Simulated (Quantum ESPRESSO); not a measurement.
Entries from a set of simulations; values are calculated unless marked as measured.

```xyz
3
Lattice="3.521 0.000 0.000 -1.761 3.049 0.000 0.000 0.000 17.916" Properties=species:S:1:pos:R:3 subject="Monolayer T-ZrS2, strain -3 %: surface electronic structure" method="DFT, PBEsol, plane waves, ultrasoft GBRV pseudopotentials, scalar-relativistic" program="Quantum ESPRESSO 7.5" settings_of_one_run="cutoff 544.2 eV, 12×12×1 k-mesh, fd occupations, smearing width 0.02 eV, gbrv-pbesol-1.5, 20 bands, spectral half width 0.05 eV, supercell matrix ([1, 0, 0], [0, 1, 0], [0, 0, 1]), weights of the smooth orbitals' plane-wave coefficients, renormalised" notes="The affinity uses the Kohn–Sham gap, which is too small, so the true affinity is lower and the true ionisation potential usually higher." ionisation_potential="6.13 eV" electron_affinity_kohn_sham="5.49 eV"
S     0.000    2.033   10.452
Zr    0.000    0.000    8.958
S     1.761    1.016    7.463
```

Wall times in the study that this comes from, which may hold more runs than are used here (ZrS2, 3 atoms, cutoff 544.2 eV), on shared hosts:

| program | run | level | k-mesh | hardware | wall time |
| --- | --- | --- | --- | --- | --- |
| Quantum ESPRESSO's pw.x | relaxation of atoms | PBEsol+D3(BJ) | 6×6×1 | 4 MPI ranks of Intel Xeon Platinum 8375C at 2.90GHz (Ice Lake) | 42 s |
| Quantum ESPRESSO's pw.x | SCF | PBEsol | 12×12×1 | 4 MPI ranks of Intel Xeon Platinum 8375C at 2.90GHz (Ice Lake) | 21 s |
| Quantum ESPRESSO's pp.x and average.x | post-processing | PBEsol | 12×12×1 | 1 thread of Intel Xeon Platinum 8375C at 2.90GHz (Ice Lake) | 2.9 s |
| Quantum ESPRESSO's pw.x | bands at fixed density | PBEsol | – | 4 MPI ranks of Intel Xeon Platinum 8375C at 2.90GHz (Ice Lake) | 20 s |

Each time is that of one step. Some steps read the files of earlier runs, which need not all be listed here.

[Logs are printed without paths, hosts, clocks, repeated set-up lines and the standing remarks that a program may print on its own settings, such as how far it seeks lower states.]

[Hosts, paths, dates, database ids (printed as entryN), source tags and the programs' standing remarks are cut or masked in the printed files.]

[Maps of the electrostatic potential energy from the unnamed code leave out the sawtooth potential of an applied field or a dipole correction, so their vacuum need not be flat; work functions include it.]
